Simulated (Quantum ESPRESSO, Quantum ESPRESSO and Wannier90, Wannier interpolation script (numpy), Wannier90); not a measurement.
**Strain and the Hall conductivities of Re**

Aim: follow the Hall conductivities of Re as the cell is strained.

Method: PBE, plane waves, spinors with spin–orbit coupling; Wannier interpolation, in Quantum ESPRESSO and Wannier90.

This is a report of a sequence of runs, with most program output left out.

## 1. Set-up

The structure is hexagonal, space group P6_3/mmc (No. 194). The conventional cell has a = 2.761 Å, b = 2.761 Å, c = 4.458 Å, α = 90.00°, β = 90.00°, γ = 120.00°. Nearest to Re lie 12 Re at 2.74 to 2.76 Å.

Coordinates:

```cif
data_structure
_symmetry_space_group_name_H-M 'P 1'
_symmetry_Int_Tables_number 1
_cell_length_a 2.7608
_cell_length_b 2.7608
_cell_length_c 4.4582
_cell_angle_alpha 90.000
_cell_angle_beta 90.000
_cell_angle_gamma 120.000
_cell_volume 29.43
loop_
_atom_site_label
_atom_site_type_symbol
_atom_site_fract_x
_atom_site_fract_y
_atom_site_fract_z
_atom_site_occupancy
Re1 Re 0.33333 0.66667 0.25000 1
Re2 Re 0.66667 0.33333 0.75000 1
```

The cell is taken from the Crystallography Open Database. 

## 2. Self-consistent run, Quantum ESPRESSO

A spin Hall current needs spin–orbit coupling here, so the states are spinors from the start. The run fixes the density and the energy scale for the windows of the Wannier step.

Contents of scf.in:

```
&control
  calculation = 'scf', prefix = 'w', outdir = './tmp', pseudo_dir = './pseudo'
/
&system
  ibrav = 0, nat = 2, ntyp = 1
  ecutwfc = 61
  occupations = 'smearing', smearing = 'fd', degauss = 0.003675
  nbnd = 55
  noncolin = .true., lspinorb = .true.
/
&electrons
  conv_thr = 1e-09, mixing_beta = 0.4, mixing_mode = 'plain', electron_maxstep = 100
/
CELL_PARAMETERS angstrom
 2.76080000 0.00000000 0.00000000
 -1.38040000 2.39092293 0.00000000
 0.00000000 0.00000000 4.45820000
ATOMIC_SPECIES
 Re 1.0 Re.upf
ATOMIC_POSITIONS crystal
 Re 0.33333333 0.66666667 0.25000000
 Re 0.66666667 0.33333333 0.75000000
K_POINTS automatic
 9 9 5 0 0 0
```

Started as:

```console
> OMP_NUM_THREADS=1 mpirun -n 4 pw.x -nk 4 -in scf.in > scf.out
```

The job ended after 19 s (4 MPI ranks of Intel Xeon Platinum 8488C (Sapphire Rapids), shared host; 76 s of CPU time).

Read from the output:

| Item | Value |
| --- | --- |
| Fermi energy | 24.16 eV |

The run, held to time reversal, converged; its Fermi energy lies at 24.16 eV on this program's zero.

## 3. Non-self-consistent run

This interface needs every point of a uniform mesh, without symmetry, and many empty states for the outer window.

Contents of nscf.in:

```
&control
  calculation = 'nscf', prefix = 'w', outdir = './tmp', pseudo_dir = './pseudo', verbosity = 'low'
/
&system
  ibrav = 0, nat = 2, ntyp = 1
  ecutwfc = 61
  occupations = 'smearing', smearing = 'fd', degauss = 0.003675
  nbnd = 90
  noncolin = .true., lspinorb = .true.
  nosym = .true., noinv = .true.
/
&electrons
  conv_thr = 1e-09, mixing_beta = 0.4, mixing_mode = 'plain', electron_maxstep = 100, diago_full_acc = .true.
/
CELL_PARAMETERS angstrom
 2.76080000 0.00000000 0.00000000
 -1.38040000 2.39092293 0.00000000
 0.00000000 0.00000000 4.45820000
ATOMIC_SPECIES
 Re 1.0 Re.upf
ATOMIC_POSITIONS crystal
 Re 0.33333333 0.66666667 0.25000000
 Re 0.66666667 0.33333333 0.75000000
K_POINTS crystal
108
 0.0000000000 0.0000000000 0.0000000000 0.00925926
 0.0000000000 0.0000000000 0.3333333333 0.00925926
 0.0000000000 0.0000000000 0.6666666667 0.00925926
 ... (the rest of the uniform mesh)
```

Started as:

```console
> OMP_NUM_THREADS=1 mpirun -n 4 pw.x -nk 4 -in nscf.in > nscf.out
```

Elapsed: 74 s, on 4 MPI ranks.

## 4. Overlaps, projections and spin matrices

Overlaps between neighbouring points give spreads and the position operator; the spin matrices serve the spin current.

Contents of pw2wan.in:

```
&inputpp
  outdir = './tmp', prefix = 'w', seedname = 'w'
  write_mmn = .true., write_amn = .true., write_spn = .true., spn_formatted = .true.
/
```

Started as:

```console
> OMP_NUM_THREADS=1 mpirun -n 4 pw2wannier90.x -in pw2wan.in > pw2wannier90.out
```

The job ended after 22 s (4 MPI ranks).

## 5. Wannier90

The subspace is chosen for smoothness across the zone with the frozen states kept; with no localisation steps the functions are the projections of the trial orbitals on that subspace.

Contents of w.win:

```
num_wann = 36
num_bands = 74
exclude_bands = 1-16
dis_win_max = 67.49
dis_froz_max = 27.16
dis_num_iter = 100
dis_conv_tol = 1e-7
dis_mix_ratio = 0.8
num_iter = 0
conv_tol = 1e-6
conv_window = 4
num_print_cycles = 50
guiding_centres = true
spinors = true
spn_formatted = true
write_u_matrices = true
begin projections
f=0.333333,0.666667,0.250000:s;p;d
f=0.666667,0.333333,0.750000:s;p;d
end projections
begin unit_cell_cart
ang
 2.76080000 0.00000000 0.00000000
 -1.38040000 2.39092293 0.00000000
 0.00000000 0.00000000 4.45820000
end unit_cell_cart
begin atoms_frac
Re 0.33333333 0.66666667 0.25000000
Re 0.66666667 0.33333333 0.75000000
end atoms_frac
mp_grid = 6 6 3
begin kpoints
 0.0000000000 0.0000000000 0.0000000000
 0.0000000000 0.0000000000 0.3333333333
 0.0000000000 0.0000000000 0.6666666667
 ... (the rest of the uniform mesh)
end kpoints
```

Started as:

```console
> OMP_NUM_THREADS=1 mpirun -n 4 wannier90.x w > wannier90.out
```

Wannier90's subspace iteration was stopped at its cap, which is common practice; the check of the interpolation is the first test of the model.

This step gave:

| Item | Value |
| --- | --- |
| gauge-invariant spread | 32.37 Å² |
| diagonal spread | 0.07970 Å² |
| off-diagonal spread | 22.90 Å² |
| total spread | 55.35 Å² |

Interpolated by postw90 (geninterp) along a path through the zone, the model misses the run's bands near the Fermi energy by 22 meV r.m.s. (164 meV at most).

## 6. Berry-phase sums

Now the model is summed over the zone. Several meshes show the convergence; the finer ones use the symmetry of the state to skip equivalent points.

A script takes Wannier90's subspace and gauge as they are, with no iterations of its own, and reads the exact spin matrices. Pairs of states closer than 0.02 eV are damped in the spin and orbital sums (the key broadening serves the optics alone). Meshes are rounded to multiples of the Wannier mesh, and the results are averaged over the point group, which imposes its zeros and equalities. 

Contents of berry.in:

```
seed = w
model = wannier90
reduce_mesh = true
fermi_energy = 24.15999
temperature = 300
threads = 4
electrons = 14
meshes = 24 24 12  54 54 27  78 78 39
outer_window = 14.12 67.49
frozen_window = 14.12 27.16
broadening = 0.05
```

Started as:

```console
> python berry.py berry.in
```

Counting electrons on the dense mesh moves the Fermi energy by +34 meV from the typed one; the mesh and smearing of the self-consistent run and the miss of the model all enter. All sums of the script use the moved value.

The model follows the run's bands within 1.5 eV of the Fermi energy to 22 meV r.m.s. and 164 meV at worst, inside the 50 and 400 meV that were set as limits.

On the meshes from coarse to fine the spin Hall component z:xy at 300 K reads -260, -248 and -254 (hbar/e) S/cm. The last step changes it by about 2 %, so at the Fermi energy the sum has settled for this model.

T = 300 K, mesh [78, 78, 39]. Spin Hall conductivity against shift of the Fermi energy, zero at the neutral filling; values in (hbar/e) S/cm:

```csv
shift of the Fermi energy (eV),z:xy,x:yz,y:zx
-1.50,-1176,-1669,-1808
-1.40,-1379,-1670,-1756
-1.30,-1316,-1471,-1571
-1.20,-1202,-1273,-1409
-1.10,-1079,-1062,-1066
-1.00,-892,-850,-803
-0.90,-1057,-889,-1032
-0.80,-1068,-976,-1224
-0.65,-648,-781,-1010
-0.55,-444,-643,-886
-0.45,-347,-589,-909
-0.35,-318,-521,-854
-0.25,-208,-617,-717
-0.15,-119,-694,-625
-0.05,-190,-607,-559
0.00,-254,-513,-519
0.05,-307,-414,-471
0.15,-344,-216,-364
0.25,-286,-143,-321
0.35,-259,-211,-330
0.45,-273,-274,-305
0.55,-286,-349,-289
0.65,-320,-412,-290
0.80,-349,-461,-273
0.90,-347,-487,-258
1.00,-330,-490,-240
1.10,-303,-460,-234
1.20,-266,-415,-214
1.30,-226,-374,-206
1.40,-184,-346,-185
1.50,-140,-312,-138
```

## 7. Self-consistent run, Quantum ESPRESSO

The cell is changed (volume strain -0.080, counted from the unstrained cell), and the chain is run anew.

The cell differs from the one that the last finished run ended in (a 2.761 → 2.685 Å, b 2.761 → 2.685 Å, c 4.458 → 4.336 Å).

scf.in: that of step 2 with these lines changed.

```diff
@@ -14,5 +14,5 @@
 CELL_PARAMETERS angstrom
- 2.76080000 0.00000000 0.00000000
- -1.38040000 2.39092293 0.00000000
- 0.00000000 0.00000000 4.45820000
+ 2.68512323 0.00000000 0.00000000
+ -1.34256162 2.32538493 0.00000000
+ 0.00000000 0.00000000 4.33599551
 ATOMIC_SPECIES
```

Started as:

```console
> OMP_NUM_THREADS=1 mpirun -n 4 pw.x -nk 4 -in scf.in > scf.out
```

The job ended after 18 s (4 MPI ranks; 71 s of CPU time).

Read from the output:

- Fermi energy: 26.60 eV

The run, held to time reversal, converged; its Fermi energy lies at 26.60 eV on this program's zero.

## 8. Wannier90

Wannier90 is run for this member, with no localisation steps.

w.win: that of step 5 with these lines changed.

```diff
@@ -3,4 +3,4 @@
 exclude_bands = 1-16
-dis_win_max = 67.49
-dis_froz_max = 27.16
+dis_win_max = 71.77
+dis_froz_max = 29.6
 dis_num_iter = 100
@@ -22,5 +22,5 @@
 ang
- 2.76080000 0.00000000 0.00000000
- -1.38040000 2.39092293 0.00000000
- 0.00000000 0.00000000 4.45820000
+ 2.68512323 0.00000000 0.00000000
+ -1.34256162 2.32538493 0.00000000
+ 0.00000000 0.00000000 4.33599551
 end unit_cell_cart
```

Started as:

```console
> OMP_NUM_THREADS=1 mpirun -n 4 wannier90.x w > wannier90.out
```

Wannier90's subspace iteration was stopped at its cap, which is common practice; the check of the interpolation is the first test of the model.

Read from the output:

```yaml
gauge_invariant_spread: 32.39 Å²
diagonal_spread: 0.2019 Å²
off_diagonal_spread: 23.36 Å²
total_spread: 55.95 Å²
```

Interpolated by postw90 (geninterp) along a path through the zone, the model misses the run's bands near the Fermi energy by 36 meV r.m.s. (248 meV at most).

## 9. Sums over the zone

The same sums are made on Wannier90's model.

Contents of berry.in:

```
seed = w
model = wannier90
reduce_mesh = true
fermi_energy = 26.59881
temperature = 300
threads = 4
electrons = 14
meshes = 24 24 12  54 54 27  78 78 39
outer_window = 16.02 71.77
frozen_window = 16.02 29.6
broadening = 0.05
```

Started as:

```console
> python berry.py berry.in
```

Counting electrons on the dense mesh moves the Fermi energy by +27 meV from the typed one; the mesh and smearing of the self-consistent run and the miss of the model all enter. All sums of the script use the moved value.

The model follows the run's bands within 1.5 eV of the Fermi energy to 36 meV r.m.s. and 248 meV at worst, inside the 50 and 400 meV that were set as limits.

On the meshes from coarse to fine the spin Hall component z:xy at 300 K reads -290, -324 and -328 (hbar/e) S/cm. The last step changes it by about 1 %.

## 10. The other members

The remaining members follow the same steps, on meshes that follow the cell. Their meshes and the values on the three meshes of the zone sum are listed; a run whose values don't stand shows the reason.

```csv
run,SCF mesh,Wannier mesh,finest sum,spin Hall value on the three meshes
volume strain -0.060,9×9×5,6×6×3,78×78×39,"-284, -303, -313"
volume strain -0.040,9×9×5,6×6×3,78×78×39,"-270, -274, -288"
volume strain -0.020,9×9×5,6×6×3,78×78×39,"-265, -258, -271"
volume strain +0.020,9×9×5,6×6×3,78×78×39,the model could not be checked on a path
volume strain +0.040,9×9×5,6×6×3,78×78×39,the model could not be checked on a path
volume strain +0.060,9×9×5,6×6×3,78×78×39,"-215, -206, -202"
volume strain +0.080,9×9×5,6×6×3,72×72×36,"-204, -196, -196"
```

## 11. Side by side

```csv
run,spin Hall conductivity ((hbar/e) S/cm),"miss along the path near the Fermi energy, r.m.s. (eV)"
unstrained,-254,0.0217
volume strain -0.080,-328,0.0356
volume strain -0.060,-313,0.0339
volume strain -0.040,-288,0.0293
volume strain -0.020,-271,0.0261
volume strain +0.060,-202,0.0198
volume strain +0.080,-196,0.0186
```

The runs together, line y:zx. Table of spin Hall conductivity, y:zx by shift of the Fermi energy, zero at the neutral filling; values in (hbar/e) S/cm:

```csv
shift of the Fermi energy (eV),unstrained,volume strain -0.080,volume strain -0.060,volume strain -0.040,volume strain -0.020,volume strain +0.060
-1.4,-1756,-1515,-1571,-1617,-1696,-1800
-1.2,-1409,-824,-1011,-1164,-1322,-1533
-1.0,-803,-815,-741,-691,-722,-1092
-0.8,-1224,-1089,-1125,-1140,-1177,-1228
-0.6,-923,-896,-902,-898,-912,-1005
-0.4,-901,-814,-854,-871,-893,-886
-0.2,-663,-608,-618,-625,-636,-701
0.0,-519,-485,-493,-501,-505,-529
0.2,-327,-303,-314,-321,-321,-329
0.4,-316,-300,-313,-316,-314,-314
0.6,-289,-248,-272,-278,-285,-296
0.8,-273,-274,-278,-279,-277,-262
1.0,-240,-260,-258,-253,-251,-230
1.2,-214,-242,-236,-230,-224,-199
1.4,-185,-225,-216,-208,-197,-108
```

The three components z:xy, x:yz and y:zx, in (ħ/e) S/cm:

```csv
run,z:xy,x:yz,y:zx
unstrained,-254,-513,-519
volume strain -0.080,-328,-437,-485
volume strain -0.060,-313,-454,-493
volume strain -0.040,-288,-477,-501
volume strain -0.020,-271,-491,-505
volume strain +0.060,-202,-556,-529
volume strain +0.080,-196,-588,-531
```

## 12. A fit, tried on a run left out

If no state crosses the Fermi energy abruptly, the value should move smoothly with the strain ε, and a parabola σ = c0 + c1 ε + c2 ε² should hold the slope and its change. Runs flagged as in doubt, or whose last mesh step exceeds 10 %, are not used. The run “volume strain +0.060” is left out of the fit.

```csv
ε,computed ((hbar/e) S/cm),fit,residual
-0.080,-328,-330,2
-0.060,-313,-309,-4
-0.040,-288,-290,2
-0.020,-271,-271,0
0.000,-254,-254,0
0.080,-196,-196,0
```

Least squares gives c0 = -254.1, c1 = 836.9 and c2 = -1373 (hbar/e) S/cm, with an r.m.s. residual of 1.9. At ε = 0.060 the fit gives (-254.1) + (836.9) × (0.060) + (-1373) × (0.060)² = -209, and the run left out has -202.

## 13. Outcome

```
spin Hall conductivity z:xy, unstrained           : -254 (hbar/e) S/cm
spin Hall conductivity z:xy, volume strain -0.080 : -328 (hbar/e) S/cm
spin Hall conductivity z:xy, volume strain -0.060 : -313 (hbar/e) S/cm
spin Hall conductivity z:xy, volume strain -0.040 : -288 (hbar/e) S/cm
spin Hall conductivity z:xy, volume strain -0.020 : -271 (hbar/e) S/cm
spin Hall conductivity z:xy, volume strain +0.060 : -202 (hbar/e) S/cm
spin Hall conductivity z:xy, volume strain +0.080 : -196 (hbar/e) S/cm
```

In words: The component that moves most, x:yz, spans -588 to -437 (ħ/e) S/cm over the 7 runs whose values stand, and z:xy spans -328 to -196. Atoms moved with the cell and were not relaxed. The fit misses the run left out by 7 (hbar/e) S/cm, against a spread of 132 over the series. All runs share the errors of the recipe, which such a test can't show. Only the intrinsic part is computed; wherever there are carriers, scattering adds side-jump and skew parts of either sign.

[Logs and program files are shortened in this print: banners, set-up blocks, solver, clock and traceback lines can be left out without a mark of their own.]

[Logs are printed without paths, hosts, clocks, repeated set-up lines and the standing remarks that a program may print on its own settings, such as how far it seeks lower states.]

[Hosts, paths, dates, database ids (printed as entryN), source tags and the programs' standing remarks are cut or masked in the printed files.]

[Where a cell is said to come from a database of computed structures, the database is the Materials Project.]

[Lattice constants of own cells that a recipe calls measured were typed without a cited source.]

[This study's Quantum ESPRESSO runs used version 7.5.]
